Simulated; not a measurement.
## TlS (Pm-3m): phonons and vibrational spectra

How does TlS (Pm-3m) vibrate, and is this structure a minimum?

Method: DFT LDA, scalar-relativistic, plane waves, norm-conserving pseudopotentials.

**1. The structure**

It takes space group Pm-3m (No. 221, cubic). Conventional cell: a = 3.596 Å, b = 3.596 Å, c = 3.596 Å, α = 90.00°, β = 90.00°, γ = 90.00°. Nearest to Tl lie 8 S at 3.11 Å. Nearest to S lie 8 Tl at 3.11 Å. Farther neighbours and most contacts between anions are not listed.

**2. Bringing the structure to rest, k-mesh 10×10×10**

The cell and atoms are relaxed, since residual forces and stress would shift the frequencies.

input.yaml

```yaml
crystal:
  lattice:
    - [3.595635, 0.0, 0.0]
    - [0.0, 3.595635, 0.0]
    - [0.0, 0.0, 3.595635]
  atoms:
    - { symbol: Tl, position: [0.5, 0.5, 0.5] }
    - { symbol: S, position: [0.0, 0.0, 0.0] }
kpoints:
  mp_grid: { grid: [10, 10, 10] }
hamiltonian:
  xc: lda
  pseudopotentials: { kind: nc }
scf:
  occupations: { method: gaussian, width: 0.1 }
output:
  forces: true
  stress: true
  eigenvalues: true
relax:
  adjacent_minimum: "off"
  f_tol: 0.005
  max_steps: 80
  cell: { stress_tol: 0.05 }
```

The run is started by

```
> dft run input.yaml --threads 4 --pin off --max-ram 7168MiB --backend cpu --events-out ev --progress --plain --runs-dir out
```

Numbers of over 12 decimals in the logs are rounded to 6 here.

Output:

```text
Engine: dft, aarch64-unknown-linux-gnu
Pseudopotentials: kind: nc
Pseudopotential: Tl, nc, valence charge 13, recommended cutoff 843.552974 eV (normal), Tl.nc.paw (PseudoDojo's, or run here from an input of PseudoDojo's: the run reads no file of this project's for it)
Pseudopotential: S, nc, valence charge 6, recommended cutoff 734.707429 eV (normal), S.nc.paw (PseudoDojo's, or run here from an input of PseudoDojo's: the run reads no file of this project's for it)
Functional definition: SPW92
  exchange = slater_x
  correlation = pw_c
Crystal: 2 atoms, lattice volume = 46.486 Å³
Basis set: ecut = 843.552974 eV, 2553 PW (Γ)
Bands: 14, of which v1, the nominal top of the filled ones, is band 10 counted from 1 (9 counted from 0)
Symmetry: 48 space group operations
Space group: Pm-3m (ITA 221), of the structure as read, at distance tolerance 3.6e-5 Å
k-points: 56 of 1000
Non-local potential: Tl, projectors of the file, l = 0: 2, l = 1: 2, l = 2: 2
Non-local potential: S, projectors of the file, l = 0: 2, l = 1: 2, l = 2: 2
Initial density: superposition of atomic densities (chi_scale 0.1, normalization cell, long waves kept (reshape's long-wave potential 0.00 eV rms))
Initial wavefunctions: pseudopotential atomic-orbital guess
Functional: x = slater, c = lda
SCF iter   1: F=—  HF=-1951.980793 eV  |F-HF|=—  |Δ(HF+E_count)|=         —  Δρ=1.96e-2  dr2=2.05e-1  ethr=3.10e-3  ⟨swp⟩=6.6  Hψ=5084  notcnv=0
preconditioner: auto → none  [metal: Δε(μ)=0.059 eV  Ē_g=13.502 eV  σ=0.100 eV  W_gap=0.32  n_scr=6 (ndim 8)  ℏωp=23.7 eV  f_vac=0.000  D(μ)=1.98/eV (n_scr^D=18)  sad-step TF]
SCF iter   2: F=—  HF=-1951.927926 eV  |F-HF|=—  |Δ(HF+E_count)|=   5.29e-2  Δρ=8.44e-3  dr2=3.36e-2  ethr=1.08e-3  ⟨swp⟩=2.0  Hψ=1386  notcnv=0
SCF iter   3: F=—  HF=-1951.919332 eV  |F-HF|=—  |Δ(HF+E_count)|=   8.59e-3  Δρ=1.53e-3  dr2=8.77e-4  ethr=1.77e-4  ⟨swp⟩=2.3  Hψ=1197  notcnv=0
SCF iter   4: F=—  HF=-1951.919091 eV  |F-HF|=—  |Δ(HF+E_count)|=   2.41e-4  Δρ=3.91e-4  dr2=6.43e-5  ethr=4.61e-6  ⟨swp⟩=2.6  Hψ=1298  notcnv=0
SCF iter   5: F=—  HF=-1951.919078 eV  |F-HF|=—  |Δ(HF+E_count)|=   1.29e-5  Δρ=6.35e-5  dr2=1.82e-6  ethr=3.38e-7  ⟨swp⟩=1.3  Hψ=814  notcnv=0
SCF iter   6: F=—  HF=-1951.919078 eV  |F-HF|=—  |Δ(HF+E_count)|=   5.29e-7  Δρ=1.98e-5  dr2=2.44e-7  ethr=5.26e-10  ⟨swp⟩=9.4  Hψ=4994  notcnv=0
SCF iter   7: F=-1951.919078 eV  HF=-1951.919078 eV  |F-HF|=2.32e-9  |Δ(HF+E_count)|=   7.54e-8  Δρ=2.53e-6  dr2=2.73e-9  ethr=5.26e-10  ⟨swp⟩=4.9  Hψ=2749  notcnv=0
SCF 1 converged in 7 iterations: F = -1951.919078 eV  dr2 = 2.73e-9
relax step   1: F+E_penalty+E_count = -1951.91907784 eV  Δ(F+E_penalty+E_count) = +0.000e0 eV  max|allowed force component| = 6.350e-29 eV/Å  Δτ_max = 0.0000 Å  P = -5.080 GPa  Ω = 46.486 Å³  (7 SCF iters, dr2 threshold 1.00e-7 eV, accepted)
Crystal: 2 atoms, lattice volume = 41.376 Å³
Basis set: ecut = 843.552974 eV, 2325 PW (Γ)
Initial density: handed on by an earlier stage of this run
Initial wavefunctions: those handed on with the density
iter 1 solved again at ethr=5.29e-5 eV; its pass at ethr=3.10e-3 eV (dr2=1.00e-2 eV) is discarded
SCF iter   1: F=—  HF=-1952.001835 eV  |F-HF|=—  |Δ(HF+E_count)|=         —  Δρ=3.58e-3  dr2=1.01e-2  ethr=5.29e-5  ⟨swp⟩=1.6  Hψ=6209  notcnv=0
preconditioner: auto → none  [metal: Δε(μ)=0.106 eV  Ē_g=13.789 eV  σ=0.100 eV  W_gap=0.44  n_scr=6 (ndim 8)  ℏωp=25.2 eV  f_vac=0.000  D(μ)=1.15/eV (n_scr^D=6)]
SCF iter   2: F=—  HF=-1951.999758 eV  |F-HF|=—  |Δ(HF+E_count)|=   2.08e-3  Δρ=1.74e-3  dr2=2.22e-3  ethr=5.29e-5  ⟨swp⟩=2.4  Hψ=1160  notcnv=0
SCF iter   3: F=—  HF=-1951.999161 eV  |F-HF|=—  |Δ(HF+E_count)|=   5.98e-4  Δρ=5.87e-4  dr2=8.18e-5  ethr=1.17e-5  ⟨swp⟩=2.3  Hψ=1056  notcnv=0
SCF iter   4: F=—  HF=-1951.999172 eV  |F-HF|=—  |Δ(HF+E_count)|=   1.11e-5  Δρ=7.50e-5  dr2=2.39e-6  ethr=4.30e-7  ⟨swp⟩=2.2  Hψ=1013  notcnv=0
SCF iter   5: F=-1951.999171 eV  HF=-1951.999171 eV  |F-HF|=1.30e-7  |Δ(HF+E_count)|=   6.23e-7  Δρ=1.85e-5  dr2=1.49e-7  ethr=1.05e-9  ⟨swp⟩=8.4  Hψ=4848  notcnv=0
SCF 2 converged in 5 iterations: F = -1951.999171 eV  dr2 = 1.49e-7
relax step   2: F+E_penalty+E_count = -1951.99917102 eV  Δ(F+E_penalty+E_count) = -8.009e-2 eV  max|allowed force component| = 1.272e-29 eV/Å  Δτ_max = 0.0000 Å  P = +0.884 GPa  Ω = 41.376 Å³  energy of the carried Pulay correction = +6.301e-4 eV  (5 SCF iters, dr2 threshold 2.00e-7 eV, accepted)
Crystal: 2 atoms, lattice volume = 42.061 Å³
iter 1 solved again at ethr=1.41e-6 eV; its pass at ethr=3.10e-3 eV (dr2=2.67e-4 eV) is discarded
SCF iter   1: F=—  HF=-1952.000539 eV  |F-HF|=—  |Δ(HF+E_count)|=         —  Δρ=6.02e-4  dr2=3.03e-4  ethr=1.41e-6  ⟨swp⟩=3.4  Hψ=6011  notcnv=0
preconditioner: auto → none  [metal: Δε(μ)=0.048 eV  Ē_g=13.754 eV  σ=0.100 eV  W_gap=0.26  n_scr=6 (ndim 8)  ℏωp=25.0 eV  f_vac=0.000  D(μ)=1.66/eV (n_scr^D=18)]
SCF iter   2: F=—  HF=-1952.000482 eV  |F-HF|=—  |Δ(HF+E_count)|=   5.67e-5  Δρ=3.14e-4  dr2=8.01e-5  ethr=1.41e-6  ⟨swp⟩=2.5  Hψ=1244  notcnv=0
SCF iter   3: F=—  HF=-1952.000461 eV  |F-HF|=—  |Δ(HF+E_count)|=   2.16e-5  Δρ=9.02e-5  dr2=1.94e-6  ethr=4.21e-7  ⟨swp⟩=2.4  Hψ=1066  notcnv=0
SCF iter   4: F=-1952.000461 eV  HF=-1952.000461 eV  |F-HF|=5.99e-9  |Δ(HF+E_count)|=   2.75e-7  Δρ=6.00e-6  dr2=1.11e-8  ethr=1.05e-9  ⟨swp⟩=7.2  Hψ=4292  notcnv=0
SCF 3 converged in 4 iterations: F = -1952.000461 eV  dr2 = 1.11e-8
relax step   3: F+E_penalty+E_count = -1952.00046110 eV  Δ(F+E_penalty+E_count) = -1.290e-3 eV  max|allowed force component| = 1.256e-29 eV/Å  Δτ_max = 0.0000 Å  P = -0.218 GPa  Ω = 42.061 Å³  energy of the carried Pulay correction = +5.414e-4 eV  (4 SCF iters, dr2 threshold 2.00e-7 eV, accepted)
[...]
relax step   4: F+E_penalty+E_count = -1952.00057540 eV  Δ(F+E_penalty+E_count) = -1.143e-4 eV  max|allowed force component| = 1.691e-29 eV/Å  Δτ_max = 0.0000 Å  P = -0.007 GPa  Ω = 41.924 Å³  energy of the carried Pulay correction = +5.591e-4 eV  (3 SCF iters, dr2 threshold 1.19e-7 eV, accepted)
Initial wavefunctions: pseudopotential atomic-orbital guess (no wavefunctions were taken with the density)
iter 1 solved again at ethr=6.97e-8 eV; its pass at ethr=3.10e-3 eV (dr2=1.32e-5 eV) is discarded
SCF iter   1: F=—  HF=-1952.000206 eV  |F-HF|=—  |Δ(HF+E_count)|=         —  Δρ=6.81e-5  dr2=1.82e-7  ethr=6.97e-8  ⟨swp⟩=4.1  Hψ=8086  notcnv=0
preconditioner: auto → none  [metal: Δε(μ)=0.047 eV  Ē_g=13.765 eV  σ=0.100 eV  W_gap=0.26  n_scr=6 (ndim 8)  ℏωp=25.0 eV  f_vac=0.000  D(μ)=1.58/eV (n_scr^D=18)]
SCF iter   2: F=—  HF=-1952.000205 eV  |F-HF|=—  |Δ(HF+E_count)|=   8.15e-7  Δρ=3.35e-5  dr2=4.38e-8  ethr=9.56e-10  ⟨swp⟩=2.2  Hψ=1213  notcnv=0
SCF iter   3: F=—  HF=-1952.000205 eV  |F-HF|=—  |Δ(HF+E_count)|=   1.16e-8  Δρ=6.72e-6  dr2=2.69e-8  ethr=2.31e-10  ⟨swp⟩=2.8  Hψ=1289  notcnv=0
SCF iter   4: F=—  HF=-1952.000205 eV  |F-HF|=—  |Δ(HF+E_count)|=   7.65e-9  Δρ=3.10e-7  dr2=3.27e-11  ethr=1.41e-10  ⟨swp⟩=2.6  Hψ=1160  notcnv=0
SCF iter   5: F=-1952.000205 eV  HF=-1952.000205 eV  |F-HF|=1.59e-12  |Δ(HF+E_count)|=  3.64e-12  Δρ=1.63e-7  dr2=3.75e-12  ethr=1.00e-12  ⟨swp⟩=8.1  Hψ=4704  notcnv=0
SCF 5 converged in 5 iterations: F = -1952.000205 eV  dr2 = 3.75e-12
relax step   5: F+E_penalty+E_count = -1952.00020528 eV  Δ(F+E_penalty+E_count) = +3.701e-4 eV  max|allowed force component| = 3.366e-29 eV/Å  Δτ_max = 0.0000 Å  P = -0.020 GPa  Ω = 41.924 Å³  stress off target by 2.00e-2 GPa  SCF on the basis re-selected at this cell (its energy is not comparable with the rows above)  (5 SCF iters)
basis re-selected at this cell: Δ(F+E_penalty+E_count) = +3.701e-4 eV, ΔP = -0.013 GPa vs the last step (what re-selecting the basis moved, of the pressure what is left beyond the Pulay correction that the steps carried, after the strain that the cell walked since its last selection, with what the two solves' SCF thresholds leave and, on support functions, any second-order correction that the steps lacked; it is no m [...]
SCF converged after 5 iterations
Free energy (F): -1952.000205 eV
Harris-Foulkes:  -1952.000205 eV  (|F-HF|=1.59e-12)
Internal energy: -1951.992310 eV  (E = F + TS)
E sigma→0 (E₀):  -1951.996258 eV
Entropy (-TS):   -0.007895 eV (-3.948 meV/atom)
Fermi energy:    9.830261 eV
--- Per-component energies (eV) ---
  E_band       = 36.564232
  E_kinetic    = 960.904234
  E_local      = -886.983573  (includes V_loc(G=0)·N_el)
  E_nonlocal   = -246.013949
  E_hartree    = 287.114556
  E_xc         = -602.253959
  E_vxc        = -365.571614  (∫ρ·V_xc dr)
  E_ewald      = -1464.759619
  E_smearing   = -0.007895  (= −TS)
  E_closure    = 0.000000  (closes the sum)
  Σ components = -1952.000205   (vs F -1952.000205, Δ=0.00e0)
--- Forces (eV/Å), atoms counted from 1 ---
  atom   1  Tl     0.00000000     0.00000000     0.00000000
  atom   2  S      0.00000000    -0.00000000    -0.00000000
  max |Σ_I F_I| component: 6.73e-29 eV/Å
--- Stress (GPa, compression-positive) ---
       -0.020022       0.000000      -0.000000
        0.000000      -0.020022       0.000000
       -0.000000       0.000000      -0.020022
  P = ⅓ Tr σ = -0.0200 GPa (-0.200 kbar)
--- Band table (eV; the first three rows and the last of 56) ---
  k-point 0: bands = [... 6 lower, 5.7739, 8.4895, 8.4895, 8.4895, 16.3883, 16.3883, 19.5944, 19.5944]
  k-point 1: bands = [... 6 lower, 5.3483, 8.5903, 8.5903, 8.7362, 16.4221, 16.5248, 19.1295, 19.1295]
  k-point 2: bands = [... 6 lower, 4.4282, 8.8693, 8.8693, 9.2575, 16.0109, 16.5175, 18.1023, 18.1023]
  k-point 55: bands = [... 6 lower, 7.7603, 7.8144, 7.8144, 7.8144, 10.6913, 10.6913, 10.6913, 26.1591]
--- Relaxed structure (4 steps of the walk, 4 accepted, 1 SCFs on fresh bases) ---
  F+E_penalty+E_count = -1952.00020528 eV   max|allowed force component| = 3.366e-29 eV/Å   (the final SCF, on the basis selected at the relaxed cell)
  cell:  # Å, volume = 41.9237 Å³
    - [3.473922, 0, 0]
    - [0, 3.473922, 0.0]
    - [0, 0.0, 3.473922]
  atoms:
    - { symbol: Tl, position: [0.5, 0.5, 0.5] }
    - { symbol: S, position: [0, 0, 0] }
```

Elapsed: 6.6 s, on 4 threads of Arm Neoverse V2, shared host; peak memory 0.38 GiB; 25 s of CPU time.

This run has no spin polarisation although its electron count is odd.

Relaxation path:

```tsv
step	energy less that of the first step (eV)	largest force component (eV/Å)	pressure (GPa)	volume (Å³)
1	0.0000	0.0000	-5.08	46.49
2	-0.0801	0.0000	0.88	41.38
3	-0.0814	0.0000	-0.22	42.06
4	-0.0815	0.0000	-0.01	41.92
5*	-0.0811	0.0000	-0.02	41.92
```

Relaxation steps marked * repeat the geometry before them on a plane-wave basis chosen anew for their cell, so energy and pressure can jump there.

The run keeps the 48 symmetry operations that it works with, so distortions that break them were not tested.

```tsv
conventional cell, symmetrised	before	after	change
a (Å)	3.596	3.474	-3.4 %
b (Å)	3.596	3.474	-3.4 %
c (Å)	3.596	3.474	-3.4 %
volume (Å³/atom)	23.24	20.96	-9.8 %
```

Final coordinates:

```xyz
2
Lattice="3.4739 0.0000 0.0000 0.0000 3.4739 0.0000 0.0000 0.0000 3.4739" Properties=species:S:1:pos:R:3 pbc="T T T"
Tl    1.7370    1.7370    1.7370
S     0.0000    0.0000    0.0000
```

This step gave:

```
pressure          : -0.02002 GPa
volume per atom   : 20.96 Å³
gap on the k-mesh : 0 eV
```

In this step the volume went from 23.24 to 20.96 Å³/atom.

**3. Bringing the structure to rest, k-mesh 12×12×12**

The relaxation is repeated from its end, on the mesh and smearing that suit the cell and gap now reached.

input.yaml, the sections that differ from step 2:

```yaml
crystal:
  lattice:
    - [3.4739217379, 0.0, 0.0]
    - [0.0, 3.4739217379, 0.0]
    - [0.0, 0.0, 3.4739217379]
  atoms:
    - { symbol: Tl, position: [0.5, 0.5, 0.5] }
    - { symbol: S, position: [0.0, 0.0, 0.0] }
kpoints:
  mp_grid: { grid: [12, 12, 12] }
# hamiltonian, scf, output, relax: as in step 2
```

Output:

```text
[...]
Crystal: 2 atoms, lattice volume = 41.924 Å³
Basis set: ecut = 843.552974 eV, 2325 PW (Γ)
Bands: 14, of which v1, the nominal top of the filled ones, is band 10 counted from 1 (9 counted from 0)
Symmetry: 48 space group operations
[...]
k-points: 84 of 1728
[...]
k-point 2: bands = [... 6 lower, 4.7295, 8.7106, 8.7106, 9.0236, 16.2910, 16.4461, 18.4345, 18.4345]
  k-point 83: bands = [... 6 lower, 7.7488, 7.7681, 7.7681, 7.7681, 10.6765, 10.6765, 10.6765, 26.0971]
--- Relaxed structure (3 steps of the walk, 3 accepted, 1 SCFs on fresh bases) ---
[...]
cell:  # Å, volume = 41.9943 Å³
    - [3.475871, 0, 0]
    - [0, 3.475871, 0]
    - [0, 0, 3.475871]
  atoms:
    - { symbol: Tl, position: [0.5, 0.5, 0.5] }
    - { symbol: S, position: [0, 0, 0] }
[key lines of the parts left out:]
SCF converged after 4 iterations
Free energy (F): -1952.011795 eV
Fermi energy:    9.702576 eV
P = ⅓ Tr σ = 0.0001 GPa (0.001 kbar)
```

Run time: 6.7 s. Hardware: 4 threads; peak memory 0.39 GiB; 26 s of CPU time.

Little changed from the start: no atom moved by 0.005 Å and no cell edge by 0.1 %.

This step gave:

| Property | Result |
| --- | --- |
| pressure | 1.12e-4 GPa |
| volume per atom | 21.00 Å³ |

In this step the volume went from 20.96 to 21.00 Å³/atom.

**4. Relaxing to small forces for the phonons**

Phonons need a cell at rest on their own settings, so the relaxation is repeated with tight tolerances on forces and stress on the k mesh and occupations of the first response run.

input.yaml, the sections that differ from step 3:

```yaml
crystal:
  lattice:
    - [3.4758705248, 0.0, 0.0]
    - [0.0, 3.4758705248, 0.0]
    - [0.0, 0.0, 3.4758705248]
  atoms:
    - { symbol: Tl, position: [0.5, 0.5, 0.5] }
    - { symbol: S, position: [0.0, 0.0, 0.0] }
scf:
  occupations: { method: methfessel_paxton, width: 0.15 }
relax:
  adjacent_minimum: "off"
  f_tol: 0.001
  max_steps: 60
  cell: { stress_tol: 0.01 }
# kpoints, hamiltonian, output: as in step 3
```

Output:

```text
[...]
Crystal: 2 atoms, lattice volume = 41.994 Å³
Basis set: ecut = 843.552974 eV, 2325 PW (Γ)
Bands: 14, of which v1, the nominal top of the filled ones, is band 10 counted from 1 (9 counted from 0)
Symmetry: 48 space group operations
[...]
k-points: 84 of 1728
[...]
k-point 83: bands = [... 6 lower, 7.7564, 7.7731, 7.7731, 7.7731, 10.6815, 10.6815, 10.6815, 26.1074]
--- Relaxed structure (2 steps of the walk, 2 accepted, 1 SCFs on fresh bases) ---
[...]
cell:  # Å, volume = 41.9783 Å³
    - [3.475427, 0.0, 0]
    - [0.0, 3.475427, 0.0]
    - [0, 0.0, 3.475427]
  atoms:
    - { symbol: Tl, position: [0.500000, 0.500000, 0.500000] }
    - { symbol: S, position: [0, 0, 0] }
[key lines of the parts left out:]
SCF converged after 5 iterations
Free energy (F): -1952.009065 eV
Fermi energy:    9.698685 eV
P = ⅓ Tr σ = 0.0082 GPa (0.082 kbar)
```

The job ended after 5.4 s (4 threads; peak memory 0.4 GiB).

Little changed from the start: no atom moved by 0.005 Å and no cell edge by 0.1 %.

This step gave:

```
pressure        : 0.008164 GPa
volume per atom : 20.99 Å³
```

The forces vanish by symmetry and the pressure is 0.008 GPa, within the tolerances set. The cell now holds 20.99 Å³/atom.

**5. Modes at Γ**

The zone centre comes first: it holds the modes that light can see, as far as symmetry allows. No field response is asked, since the mesh shows no gap.

input.yaml, the sections that differ from step 4:

```yaml
crystal:
  lattice:
    - [3.4754270831, 0.0, 0.0]
    - [0.0, 3.4754270831, 0.0]
    - [0.0, 0.0, 3.4754270831]
  atoms:
    - { symbol: Tl, position: [0.5, 0.5, 0.5] }
    - { symbol: S, position: [0.0, 0.0, 0.0] }
output:
  eigenvalues: true
phonons:
  method: dfpt
# kpoints, hamiltonian, scf: as in step 4
# relax: removed
```

Output:

```text
[...]
Crystal: 2 atoms, lattice volume = 41.978 Å³
Basis set: ecut = 843.552974 eV, 2325 PW (Γ), exchange–correlation on 72×72×72 points (8 copies of the dense FFT grid, shifted against one another)
Bands: 14, of which v1, the nominal top of the filled ones, is band 10 counted from 1 (9 counted from 0)
Symmetry: 48 space group operations
k-points: 196 of 1728 (irreducible under 8 space group operations, time reversal used)
[...]
SCF iter   1: F=—  HF=-1952.048532 eV  |F-HF|=—  |Δ(HF+E_count)|=         —  Δρ=1.80e-2  dr2=1.24e-1  ethr=3.10e-3  ⟨swp⟩=6.5  Hψ=17953  notcnv=0
[...]
SCF iter   8: F=-1952.009065 eV  HF=-1952.009065 eV  |F-HF|=6.82e-13  |Δ(HF+E_count)|=  4.55e-12  S|Δr|=    0.00e0  Δρ=2.18e-8  dr2=9.99e-14  ethr=1.00e-12  ⟨swp⟩=9.2  Hψ=17329  notcnv=0
SCF 1 converged in 8 iterations: F = -1952.009065 eV  dr2 = 9.99e-14
DFPT response loops at Γ: preconditioner auto → Kerker (q_TF=auto, 2.391 Å⁻¹) (partly filled bands, converged f_vac=0.000); β = 1.00, the filter's whole step (`scf.mixing.beta` (0.50) is not read by the response loops under this deck's `scf.mixing.preconditioner`; to damp them name `kerker` or `kerker_dos`, under which they read `scf.mixing.beta`, and type it under 1.00, their step now; both keys bind the ground state too); Broyden in place of MSR1
SCF converged after 8 iterations
[...]
Free energy (F): -1952.009065 eV
[...]
Internal energy: -1952.008044 eV  (E = F + TS)
E sigma→0 (E₀):  -1952.008810 eV
Entropy (-TS):   -0.001021 eV (-0.510 meV/atom)
Fermi energy:    9.698685 eV
Step filling:    the computed levels leave a gap of 0.0000 eV = 0.0 smearing widths at the electron count; against every level under it full and every level over it empty, smearing changes F+E_penalty+E_count by -1.481 meV and its σ→0 estimate by -1.226 meV
[...]
--- Band table (eV; the first three rows and the last of 196) ---
  k-point 0: bands = [... 6 lower, 5.7504, 8.4466, 8.4466, 8.4466, 16.3605, 16.3605, 19.5646, 19.5646]
  k-point 1: bands = [... 6 lower, 5.4450, 8.5166, 8.5166, 8.6265, 16.3841, 16.4735, 19.2328, 19.2328]
  k-point 2: bands = [... 6 lower, 4.7354, 8.7156, 8.7156, 9.0294, 16.2982, 16.4517, 18.4427, 18.4427]
  k-point 195: bands = [... 6 lower, 7.7564, 7.7731, 7.7731, 7.7731, 10.6815, 10.6815, 10.6815, 26.1074]
--- Phonons (Γ-DFPT): 2 representative perturbations + reference, on 196 of 1728 k-points (Σ response iterations 6) ---
  k mesh reduced under 8 symmetry operations, with k and −k counted as one. Each operation leaves every solved perturbation unchanged. A smaller set is not used because it would not reduce the number of displacements times k-points to solve
  ASR residual: 2.224e-5 → 0.000e0 eV/Å²; symmetrization residual: 1.006e-6 eV/Å²
  ASR residual per site (eV/Å²): 2.22e-5 1.19e-5
  Γ frequencies (cm⁻¹): 0.00 0.00 0.00 64.47 64.47 64.47
  non-analytic LO–TO correction: not included (Born effective charges unavailable; polar crystals: no LO–TO splitting at Γ)
```

The job ended after 17 s (4 threads; peak memory 0.94 GiB; 63 s of CPU time).

Numbers from this step:

```yaml
sum_rule_residual_before_enforcement: 2.22e-5 eV/Å²
point_group: m-3m
highest_optical_mode_at_the_zone_centre_no_lo_to_term: 64.47 cm⁻¹
lowest_optical_zone_centre_mode: 64.47 cm⁻¹
```

Patterns of degenerate modes are one choice out of their space. The modes at Γ (shares of kinetic energy by element, %):

```tsv
mode	frequency (cm⁻¹)	symmetry	Tl %	S %
1	0.0	acoustic	86	14
2	0.0	acoustic	86	14
3	0.0	acoustic	86	14
4	64.5	T1u	14	86
5	64.5	T1u	14	86
6	64.5	T1u	14	86
```

Displacements in mode 5 (64.5 cm⁻¹), the largest set to 1:
```
Tl1  0.00  0.00 -0.16
S2   0.00  0.00  1.00
```

Before it was imposed, the acoustic sum rule was missed by 2.2e-5 eV/Å². Small misses are needed for a sound result but don't prove that mesh and cutoff are converged. The lowest optical mode is real, 64.5 cm⁻¹.

(Continued in part 2 of 2.)

[Logs are printed without paths, hosts, clocks, repeated set-up lines and the standing remarks that a program may print on its own settings, such as how far it seeks lower states.]

[Hosts, paths, dates, database ids (printed as entryN), source tags and the programs' standing remarks are cut or masked in the printed files.]
